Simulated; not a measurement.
# Bands by layer and vacuum level of the (100) face of CsCl-type LaMg (slab La2Mg3), part 3 of 3

How far below the vacuum do the levels of the (100) face of CsCl-type LaMg (slab La2Mg3) lie, and where along the normal do they sit?

DFT, PBEsol+U, plane-wave PAW, default files, scalar-relativistic (the session's first sound run).

So far, work function, upper face (eV): step 2 (relaxing the atoms) 3.44; step 3 (bands by layer) 3.47.

## Step 4: With spin–orbit coupling

This step: DFT, PBEsol+U, plane-wave PAW, default files, with spin-orbit coupling.

Spin–orbit coupling splits and shifts levels of heavy atoms, so the bands are solved again with spinors.

Contents of input.yaml:

```yaml
crystal:
  lattice:
    - [3.965, 0.0, 0.0]
    - [0.0, 3.965, 0.0]
    - [0.0, 0.0, 21.93]
  atoms:
    - { symbol: Mg, position: [1.0, 1.0, 0.6799853773] }
    - { symbol: La, position: [0.5, 0.5, 0.5893373249] }
    - { symbol: Mg, position: [1.0, 1.0, 0.5] }
    - { symbol: La, position: [0.5, 0.5, 0.4106626751] }
    - { symbol: Mg, position: [1.0, 1.0, 0.3200146227] }
kpoints:
  mp_grid: { grid: [10, 10, 1] }
  band_path:
    path: [[0.5, 0.5, 0.0], [0.0, 0.0, 0.0], [0.5, 0.0, 0.0], [0.5, 0.5, 0.0]]
    npoints: 20
scf:
  occupations: { method: fermi_dirac, width: 0.05 }
  n_extra_bands: 22
hamiltonian:
  xc: pbesol
  pseudopotentials: { kind: paw_fr }
  hubbard: [{ species: La, l: f, u_eff: 6 }]
output:
  forces: true
  write_potential: true
  volumetric_format: []
  fatbands: true
magnetization:
  noncollinear: true
  spin_orbit: true
```

On the command line:

```bash
> dft run input.yaml --threads 2 --pin off --max-ram 4096MiB --backend cpu --events-out ev --progress --plain --runs-dir out
```

Numbers of over 12 decimals in the logs are rounded to 6 here.

What it wrote:

```text
[...]
non-collinear run that drives no moment, with spin-orbit: no starting moment large enough to seed its density (crystal.atoms[].spin), no starting occupations that ask for one, no magnetisation constraint and no magnetic field, so the semilocal B_xc is pinned to zero
Crystal: 5 atoms, lattice volume = 344.766 Å³
Basis set: ecut = 420 eV, 6793 PW (Γ), exchange–correlation on 54×54×300 points (8 copies of the dense FFT grid, shifted against one another)
Bands: 74, of which v1, the nominal top of the filled ones, is band 52 counted from 1 (51 counted from 0)
Symmetry: 16 space group operations + 16 with time reversal
[...]
k-points: 21 of 100
Projection manifold: j_resolved (fully-relativistic pseudo-atomic orbitals)
[...]
SCF iter   1: F=—  HF=-18069.667644 eV  |F-HF|=—  |Δ(HF+E_count)|=         —  Δρ=1.77e-2  dr2=1.43e1  dr2_m=0.00e0 (ungated)  ethr=3.10e-3  |M|=0.00e0 ∫|m|=0.00e0 μB  |m|>n=0.0e0 m-floor=0.0e0 τ_xc=0.0e0  β_m=0.30  ⟨swp⟩=12.1  Hψ=9282  notcnv=0  defer=110
[...]
SCF iter  10: F=-18067.673580 eV  HF=-18067.673580 eV  |F-HF|=4.64e-8  |Δ(HF+E_count)|=   1.69e-8  Δρ=1.51e-6  dr2=5.56e-8  dr2_m=0.00e0 (ungated)  ethr=1.92e-10  |M|=0.00e0 ∫|m|=0.00e0 μB  |m|>n=0.0e0 m-floor=0.0e0 τ_xc=0.0e0  ⟨swp⟩=46.3  Hψ=17868  notcnv=0
SCF 1 converged in 10 iterations: F = -18067.673580 eV  dr2 = 5.56e-8
[...]
SCF converged after 10 iterations
Magnetization: |M| = 0.0000 μB,  M = (+0.0000, +0.0000, +0.0000) μB
Absolute magnetization: 0.0000 μB (∫|m|)
  site 0: m = (+0.0000, +0.0000, +0.0000) μB, |m| = 0.0000 μB  (R = 1.42 Å)
  site 1: m = (+0.0000, +0.0000, +0.0000) μB, |m| = 0.0000 μB  (R = 1.41 Å)
  site 2: m = (+0.0000, +0.0000, +0.0000) μB, |m| = 0.0000 μB  (R = 1.41 Å)
  site 3: m = (+0.0000, +0.0000, +0.0000) μB, |m| = 0.0000 μB  (R = 1.41 Å)
  site 4: m = (+0.0000, +0.0000, +0.0000) μB, |m| = 0.0000 μB  (R = 1.42 Å)
Free energy (F): -18067.673580 eV
[...]
Internal energy: -18067.637638 eV  (E = F + TS)
E sigma→0 (E₀):  -18067.655609 eV
Entropy (-TS):   -0.035942 eV (-7.188 meV/atom)
Fermi energy:    1.495807 eV
[...]
--- Hubbard shell moments (per corrected site; Tr N, ν in electrons; μ in μ_B) ---
  shell 0: Tr N=0.0228  μ_S=(-0.0000, -0.0000, +0.0000)  μ_L=(-0.0000, +0.0000, +0.0000)  μ=(-0.0000, +0.0000, +0.0000)  ν=0.0001 along (-0.000, -0.000, +1.000)
  shell 1: Tr N=0.0228  μ_S=(-0.0000, +0.0000, -0.0000)  μ_L=(+0.0000, -0.0000, +0.0000)  μ=(+0.0000, -0.0000, -0.0000)  ν=0.0001 along (+0.000, -0.000, +1.000)
--- Forces (eV/Å), atoms counted from 1 ---
  atom   1  Mg     0.00000000     0.00000000    -0.01267187
  atom   2  La     0.00000000     0.00000000     0.02185916
  atom   3  Mg     0.00000000     0.00000000     0.00000000
  atom   4  La     0.00000000     0.00000000    -0.02185916
  atom   5  Mg     0.00000000     0.00000000     0.01267187
  max |Σ_I F_I| component: 1.63e-27 eV/Å
--- Band table (eV; the first three rows and the last of 21) ---
  k-point 0: bands = [... 48 lower, 0.9124, 0.9124, 1.0269, 1.0269, 1.4130, 1.4130, 3.0482, 3.0482, ... 18 higher]
  k-point 1: bands = [... 48 lower, 0.9671, 0.9671, 1.1058, 1.1058, 1.5009, 1.5009, 2.6954, 2.6954, ... 18 higher]
  k-point 2: bands = [... 48 lower, 1.0716, 1.0716, 1.2738, 1.2738, 1.6842, 1.6842, 2.2962, 2.2962, ... 18 higher]
  k-point 20: bands = [... 48 lower, 1.3971, 1.3971, 1.4635, 1.4635, 2.0283, 2.0283, 2.3902, 2.3902, ... 18 higher]
Occupation matrices written to <dir>
```

Wall time 9.3 min (2 threads of Arm Neoverse V1, shared host); peak memory 3.5 GiB.

This step gave:

```
free energy             : -18067.6736 eV
energy at zero smearing : -18067.6556 eV
smearing term TS        : 0.03594 eV
Fermi energy            : 1.496 eV
```

The electronic bands at the labelled points (eV, zero at the Fermi level; # counts the bands kept):

```
  point     #7     #8     #9    #10    #11    #12    #13    #14
      M  -1.15  -1.15  -0.10  -0.10  -0.03  -0.03   0.53   0.53
halfway  -0.31  -0.31  -0.29  -0.29  -0.27  -0.27   0.49   0.49
      Γ  -1.37  -1.37  -0.58  -0.58  -0.47  -0.47  -0.08  -0.08
halfway  -0.78  -0.78  -0.41  -0.41  -0.17  -0.17   0.22   0.22
      X  -1.83  -1.83  -1.04  -1.04   0.33   0.33   0.59   0.59
halfway  -1.05  -1.05  -0.40  -0.40  -0.33  -0.33  -0.30  -0.30
      M  -1.15  -1.15  -0.10  -0.10  -0.03  -0.03   0.53   0.53
```

The two runs compared:

```
                      quantity  this run  base run  difference
work function, upper face (eV)    3.4694    3.4686      8.0e-4
work function, lower face (eV)    3.4694    3.4686      8.0e-4
```

Of the bands kept, 4 cross the Fermi level on this path (spinor bands, one electron each).

## Step 5: Core holes

This step: DFT, PBEsol+U, plane-wave PAW, default files, scalar-relativistic.

System of this step: La2Mg3. The cell holds 20 atoms: 12 Mg and 8 La. Cell: a = 7.930 Å, b = 7.930 Å, c = 21.930 Å, α = 90.0°, β = 90.0°, γ = 90.0°. It derives from LaMg. How the cell was made: not stoichiometric; both faces alike. Regions: L1, 4 atoms (4 Mg); L2, 4 atoms (4 La); L3, 4 atoms (4 Mg); rest, 8 atoms (4 La and 4 Mg). Vacuum lies along c.

Core levels are what XPS measures. Each chosen atom gets a core hole in a self-consistent pass of its own, in a cell repeated 2×2×1 to part the hole from its images.

Contents of input.yaml:

```yaml
crystal:
  lattice:
    - [7.93, 0.0, 0.0]
    - [0.0, 7.93, 0.0]
    - [0.0, 0.0, 21.93]
  atoms:
    - { symbol: Mg, position: [0.5, 0.5, 0.6799853773] }
    - { symbol: Mg, position: [0.5, 1.0, 0.6799853773] }
    - { symbol: Mg, position: [1.0, 0.5, 0.6799853773] }
    - { symbol: Mg, position: [1.0, 1.0, 0.6799853773] }
    - { symbol: La, position: [0.25, 0.25, 0.5893373249] }
    - { symbol: La, position: [0.25, 0.75, 0.5893373249] }
    - { symbol: La, position: [0.75, 0.25, 0.5893373249] }
    - { symbol: La, position: [0.75, 0.75, 0.5893373249] }
    - { symbol: Mg, position: [0.5, 0.5, 0.5] }
    - { symbol: Mg, position: [0.5, 1.0, 0.5] }
    - { symbol: Mg, position: [1.0, 0.5, 0.5] }
    - { symbol: Mg, position: [1.0, 1.0, 0.5] }
    - { symbol: La, position: [0.25, 0.25, 0.4106626751] }
    - { symbol: La, position: [0.25, 0.75, 0.4106626751] }
    - { symbol: La, position: [0.75, 0.25, 0.4106626751] }
    - { symbol: La, position: [0.75, 0.75, 0.4106626751] }
    - { symbol: Mg, position: [0.5, 0.5, 0.3200146227] }
    - { symbol: Mg, position: [0.5, 1.0, 0.3200146227] }
    - { symbol: Mg, position: [1.0, 0.5, 0.3200146227] }
    - { symbol: Mg, position: [1.0, 1.0, 0.3200146227] }
kpoints:
  mp_grid: { grid: [6, 6, 1] }
scf:
  occupations: { method: fermi_dirac, width: 0.05 }
  n_extra_bands: 8
hamiltonian:
  xc: pbesol
  pseudopotentials: { kind: paw }
  hubbard: [{ species: La, l: f, u_eff: 6 }]
output:
  forces: true
  write_potential: true
  volumetric_format: []
  core_levels:
    shells: { Mg: "2p", La: "3d" }
    counted_from: fermi_level
    add_spin: always
```

What it wrote:

```text
Mg: projections on atomic orbitals take those of the free atom [He] 2s2 2p6 3s2, of charge +0.00 (hamiltonian.pseudopotentials.projection_atoms); the dataset's partial waves leave at most 2.0e-8 of an orbital's norm unspanned inside its sphere
La: projections on atomic orbitals take those of the free atom [Kr 4d10] 4f0 5s2 5p6 5d1 6s2, of charge +0.00 (hamiltonian.pseudopotentials.projection_atoms); the dataset's partial waves leave at most 1.9e-5 of an orbital's norm unspanned inside its sphere
scf.n_extra_bands = 8 over 104 filled bands (N_el = 208.0): the run solves 112 bands
Engine: dft, aarch64-unknown-linux-gnu
Pseudopotentials: kind: paw
Pseudopotential: Mg, paw, valence charge 10, recommended cutoff 420 eV (normal), Mg.paw
Pseudopotential: La, paw, valence charge 11, recommended cutoff 420 eV (normal), La.paw
Functional definition: PBEsol
  exchange = pbesol_x
  correlation = pbesol_c
Crystal: 20 atoms, lattice volume = 1379.066 Å³
Basis set: ecut = 420 eV, 27001 PW (Γ), exchange–correlation on 108×108×300 points (8 copies of the dense FFT grid, shifted against one another)
Bands: 112, of which v1, the nominal top of the filled ones, is band 104 counted from 1 (103 counted from 0)
Symmetry: 64 space group operations
Space group: P4/mmm (ITA 123), of the structure as read, at distance tolerance 1.1e-4 Å
k-points: 10 of 36
Non-local potential: Mg, projectors of the file, l = 0: 3, l = 1: 2, l = 2: 1
Non-local potential: La, projectors of the file, l = 0: 3, l = 1: 2, l = 2: 2, l = 3: 3
PAW form: soft (Blöchl's): semilocal exchange-correlation on the pseudo side does not see the compensation charge
PAW frozen core: Mg, regenerated for the run's functional, and the local potential with it (the file was generated under x = pbe(κ = 0.804, μ = 0.219515), c = pbe(β = 0.066725))
PAW frozen core: La, regenerated for the run's functional, and the local potential with it (the file was generated under x = pbe(κ = 0.804, μ = 0.219515), c = pbe(β = 0.066725))
PAW one-centre angular grid: Mg, 110 points (default); XC on 64 Gauss nodes
PAW one-centre angular grid: La, 590 points (default); XC on 64 Gauss nodes
Initial density: superposition of atomic densities (neutral atoms: chi_scale 0, normalization atom)
Initial wavefunctions: pseudopotential atomic-orbital guess
Functional: x = pbesol(κ = 0.804, μ = 0.123457), c = pbesol(β = 0.046)
SCF iter   1: F=—  HF=-72236.472859 eV  |F-HF|=—  |Δ(HF+E_count)|=         —  Δρ=1.78e-2  dr2=5.80e1  ethr=3.10e-3  ⟨swp⟩=8.6  Hψ=5286  notcnv=0
preconditioner: auto → LDOS  [metal: Δε(μ)=0.038 eV  Ē_g=2.018 eV  σ=0.050 eV  W_gap=0.19  n_scr=200 (ndim 8)  ℏωp=6.9 eV  f_vac=0.467  D(μ)=15.57/eV (n_scr^D=72)  β→1.0]
SCF iter   2: F=—  HF=-72230.821972 eV  |F-HF|=—  |Δ(HF+E_count)|=    5.65e0  Δρ=9.30e-3  dr2=2.76e1  ethr=3.10e-3  ⟨swp⟩=6.6  Hψ=3300  notcnv=0
SCF iter   3: F=—  HF=-72228.638420 eV  |F-HF|=—  |Δ(HF+E_count)|=    2.18e0  Δρ=3.29e-3  dr2=1.49e0  ethr=3.10e-3  ⟨swp⟩=5.1  Hψ=1936  notcnv=0  defer=1
SCF iter   4: F=—  HF=-72228.475737 eV  |F-HF|=—  |Δ(HF+E_count)|=   1.63e-1  Δρ=8.67e-4  dr2=3.15e-2  ethr=7.18e-4  ⟨swp⟩=4.7  Hψ=1709  notcnv=0
SCF iter   5: F=—  HF=-72228.472973 eV  |F-HF|=—  |Δ(HF+E_count)|=   2.76e-3  Δρ=4.52e-4  dr2=2.20e-2  ethr=1.51e-5  ⟨swp⟩=2.6  Hψ=2282  notcnv=0
SCF iter   6: F=—  HF=-72228.470012 eV  |F-HF|=—  |Δ(HF+E_count)|=   2.96e-3  Δρ=1.45e-4  dr2=2.64e-3  ethr=1.06e-5  ⟨swp⟩=2.0  Hψ=1326  notcnv=0
SCF iter   7: F=—  HF=-72228.469822 eV  |F-HF|=—  |Δ(HF+E_count)|=   1.89e-4  Δρ=3.74e-5  dr2=5.94e-5  ethr=1.27e-6  ⟨swp⟩=2.9  Hψ=1426  notcnv=0
SCF iter   8: F=—  HF=-72228.470081 eV  |F-HF|=—  |Δ(HF+E_count)|=   2.58e-4  Δρ=1.08e-5  dr2=1.67e-6  ethr=2.86e-8  ⟨swp⟩=3.0  Hψ=1482  notcnv=0
SCF iter   9: F=—  HF=-72228.470081 eV  |F-HF|=—  |Δ(HF+E_count)|=   2.57e-8  Δρ=4.22e-6  dr2=1.34e-6  ethr=8.05e-10  ⟨swp⟩=3.2  Hψ=2258  notcnv=0
SCF iter  10: F=-72228.470081 eV  HF=-72228.470081 eV  |F-HF|=4.92e-9  |Δ(HF+E_count)|=   1.81e-7  Δρ=1.38e-6  dr2=3.60e-8  ethr=4.81e-11  ⟨swp⟩=14.6  Hψ=10940  notcnv=0
SCF 1 converged in 10 iterations: F = -72228.470081 eV  dr2 = 3.60e-8
[...]
WARN: The output density's exchange-correlation potential varies sharply where the density is thin. Do not read a vacuum level from v_tot or v_xc, or from such a field of the output density. On a cell that repeats whose density bears no net charge and no dipole along the vacuum's axis use v_es (v_loc + v_h of the components); under efield.dipole_correction with no amplitude use v_es + v_field, which holds any externa [...]
── core hole 1/3: 2p of Mg 0 ──
── 2p of Mg 0: 49.883 eV over the cell without the hole, in 28 iterations ──
── core hole 2/3: 3d of La 4 ──
```

Run time: 31 min. Hardware: 2 threads; peak memory 3.7 GiB.

The run was cut off at the time limit after its SCF loop had closed; no result of it is taken.

## Step 6: Density and potential on the grid

System of this step: La2Mg3. The cell holds 5 atoms: 3 Mg and 2 La. Its edges and angles: a = 3.965 Å, b = 3.965 Å, c = 21.930 Å, α = 90.0°, β = 90.0°, γ = 90.0°. It derives from LaMg. How the cell was made: not stoichiometric; both faces alike. Regions: L1, 1 atom (1 Mg); L2, 1 atom (1 La); L3, 1 atom (1 Mg); rest, 2 atoms (1 La and 1 Mg). Vacuum lies along c.

The density, the localisation function and the potential are written on the grid, to look at the bonding.

input.yaml, the sections that differ from step 5:

```yaml
crystal:
  lattice:
    - [3.965, 0.0, 0.0]
    - [0.0, 3.965, 0.0]
    - [0.0, 0.0, 21.93]
  atoms:
    - { symbol: Mg, position: [1.0, 1.0, 0.6799853773] }
    - { symbol: La, position: [0.5, 0.5, 0.5893373249] }
    - { symbol: Mg, position: [1.0, 1.0, 0.5] }
    - { symbol: La, position: [0.5, 0.5, 0.4106626751] }
    - { symbol: Mg, position: [1.0, 1.0, 0.3200146227] }
kpoints:
  mp_grid: { grid: [10, 10, 1] }
output:
  forces: true
  write_density: true
  write_potential: true
  elf: true
  volumetric_format: npy
# scf, hamiltonian: as in step 5
```

What it wrote:

```text
[...]
Crystal: 5 atoms, lattice volume = 344.766 Å³
Basis set: ecut = 420 eV, 6793 PW (Γ), exchange–correlation on 54×54×300 points (8 copies of the dense FFT grid, shifted against one another)
Bands: 34, of which v1, the nominal top of the filled ones, is band 26 counted from 1 (25 counted from 0)
Symmetry: 16 space group operations
[...]
k-points: 21 of 100
[...]
SCF iter   1: F=—  HF=-18059.111239 eV  |F-HF|=—  |Δ(HF+E_count)|=         —  Δρ=1.76e-2  dr2=1.41e1  ethr=3.10e-3  ⟨swp⟩=15.9  Hψ=4157  notcnv=0  defer=2
[...]
SCF iter   9: F=-18057.127101 eV  HF=-18057.127101 eV  |F-HF|=4.59e-8  |Δ(HF+E_count)|=   1.59e-9  Δρ=2.03e-6  dr2=5.29e-8  ethr=1.92e-10  ⟨swp⟩=19.8  Hψ=6210  notcnv=0
SCF 1 converged in 9 iterations: F = -18057.127101 eV  dr2 = 5.29e-8
[...]
SCF converged after 9 iterations
Free energy (F): -18057.127101 eV
[...]
Internal energy: -18057.091935 eV  (E = F + TS)
E sigma→0 (E₀):  -18057.109518 eV
Entropy (-TS):   -0.035165 eV (-7.033 meV/atom)
Fermi energy:    1.496647 eV
[...]
--- Forces (eV/Å), atoms counted from 1 ---
  atom   1  Mg     0.00000000     0.00000000    -0.01159299
  atom   2  La     0.00000000     0.00000000     0.02224486
  atom   3  Mg     0.00000000    -0.00000000     0.00000000
  atom   4  La     0.00000000     0.00000000    -0.02224486
  atom   5  Mg     0.00000000     0.00000000     0.01159299
  max |Σ_I F_I| component: 2.57e-28 eV/Å
--- Band table (eV; the first three rows and the last of 21) ---
  k-point 0: bands = [... 22 lower, -0.9197, 0.1247, 0.9130, 1.0260, 1.4124, 3.0809, 3.0809, 3.2742, ... 4 higher]
  k-point 1: bands = [... 22 lower, -0.9052, 0.2380, 0.9675, 1.1055, 1.5007, 2.6954, 3.1303, 3.4631, ... 4 higher]
  k-point 2: bands = [... 22 lower, -0.8893, 0.5375, 1.0712, 1.2753, 1.6875, 2.2937, 2.9610, 3.2642, ... 4 higher]
  k-point 20: bands = [... 22 lower, 0.3248, 0.3248, 1.4315, 1.4315, 2.0278, 2.3897, 2.5270, 2.5270, ... 4 higher]
Occupation matrices written to <dir>
```

Wall time 14 s (2 threads); peak memory 0.76 GiB; 28 s of CPU time.

This step gave:

```
free energy             : -18057.1271 eV
energy at zero smearing : -18057.1095 eV
smearing term TS        : 0.03517 eV
Fermi energy            : 1.497 eV
```

ELF in the ca plane at fractional y = 0.000, with atoms of Mg within 0.2 Å of it. It is the smooth field of the valence electrons, not physical close to the nuclei.

Values, 6 rows by 16 columns, each cell a mean:
```
0.00 0.00 0.00 0.01 0.14 0.43 0.20 0.26 0.50 0.59 0.22 0.25 0.49 0.59 0.23 0.25
0.00 0.00 0.00 0.01 0.10 0.46 0.38 0.34 0.45 0.40 0.36 0.32 0.43 0.41 0.38 0.33
0.00 0.00 0.00 0.01 0.06 0.36 0.68 0.65 0.29 0.25 0.60 0.65 0.30 0.24 0.59 0.70
0.00 0.00 0.00 0.01 0.07 0.39 0.66 0.63 0.33 0.27 0.58 0.62 0.32 0.27 0.59 0.67
0.00 0.00 0.00 0.01 0.11 0.47 0.24 0.22 0.48 0.47 0.25 0.21 0.46 0.48 0.27 0.20
0.00 0.00 0.00 0.01 0.15 0.41 0.23 0.29 0.49 0.61 0.24 0.28 0.49 0.60 0.25 0.28
```
Columns run along c (16.0 Å, from fractional 0.00 to 0.73 of the cell), rows up along a (4.0 Å). Atoms in or near the plane, at fractional coordinates: Mg at (0.68, 0.00), Mg at (0.50, 0.00), Mg at (0.32, 0.00).

Valence density in the ca plane at fractional y = 0.000, with atoms of Mg within 0.2 Å of it. It is the smooth field of the valence electrons, not physical close to the nuclei.

Ten steps, logarithmic in the rise over the least value, from '0' (0 e/Å³) to '9' (24 e/Å³), each cell a mean:
```
00000000000000000168720000002787200000027861
00000000000000000013210000000232000000012320
00000000000000000000000000000000000000000000
00000000000000000000000000000000000000000000
00000000000000000000000000000000000000000000
00000000000000000000000000000000000000000000
00000000000000000000000000000000000000000000
00000000000000000001100000000111000000001100
00000000000000000146510000001465100000015641
00000000000000000279830000003898300000038982
```
Columns run along c (16.0 Å, from fractional 0.00 to 0.73 of the cell), rows up along a (4.0 Å). Atoms in or near the plane, at fractional coordinates: Mg at (0.68, 0.00), Mg at (0.50, 0.00), Mg at (0.32, 0.00).

Electrostatic potential energy in the ca plane at fractional y = 0.000, with atoms of Mg within 0.2 Å of it. With pseudopotentials it is smooth inside the atoms' cores, unlike the true potential.

Ten even steps from '0' (-56 eV) to '9' (5 eV), each cell a mean:
```
99999999999999998720168999996101689999861016
99999999999999999865689999998656899999986568
99999999999999999988899999999989999999998889
99999999999999999999999999999999999999999999
99999999999999999999999999999999999999999999
99999999999999999999999999999999999999999999
99999999999999999999999999999999999999999999
99999999999999999887889999999878899999988788
99999999999999998742379999997424799999973247
99999999999999998600058999986000689999850006
```
Columns run along c (16.0 Å, from fractional 0.00 to 0.73 of the cell; values clipped at the 3rd and 97th percentile), rows up along a (4.0 Å). Atoms in or near the plane, at fractional coordinates: Mg at (0.68, 0.00), Mg at (0.50, 0.00), Mg at (0.32, 0.00).

## Step 7: Summary of results

```json
{
 "work function": "3.47 eV",
 "states held at the top": "-1.98 eV at X (48 % on each face)"
}
```

In words: The Fermi level of the (100) face of CsCl-type LaMg (slab La2Mg3) lies 3.47 eV below the vacuum. 1 level of weight over 0.3 between −3.0 and 3.0 eV at the labelled points keeps to the outer layers (over 36 % in the top region, under 6 % in the middle), as surface states do (in so thin a slab a quantum-well level with a node in the middle can look the same); it lies at -1.98 eV (X). At 21.2 eV the valence spectrum has its highest listed peaks within 10.8 eV at 0.3 eV (La 5d) and 2.2 eV (La 5d). At 1486.7 eV the valence spectrum has its highest listed peaks within 13 eV at 0.3 eV (La 5d) and 2.3 eV (La 5d), and the deeper La 5p line at 16.7 eV is higher still (without the spin–orbit splitting that a measurement shows). The shell named is the one with most of the intensity, cross sections included, not always the one with most states there. With spin-orbit coupling on, the work function stays within 0.02 eV. Small or evenly spaced maxima in the DOS and spectra can be ripples of the k-mesh or the slab's few quantum-well levels. The slab's own atoms span 7.9 Å, so bulk bands appear as a few quantum-well levels, and states of the two faces can mix.

[Logs are printed without paths, hosts, clocks, repeated set-up lines and the standing remarks that a program may print on its own settings, such as how far it seeks lower states.]

[Hosts, paths, dates, database ids (printed as entryN), source tags and the programs' standing remarks are cut or masked in the printed files.]

[Maps of the electrostatic potential energy from the program leave out the sawtooth potential of an applied field or a dipole correction, so their vacuum need not be flat; work functions include it.]
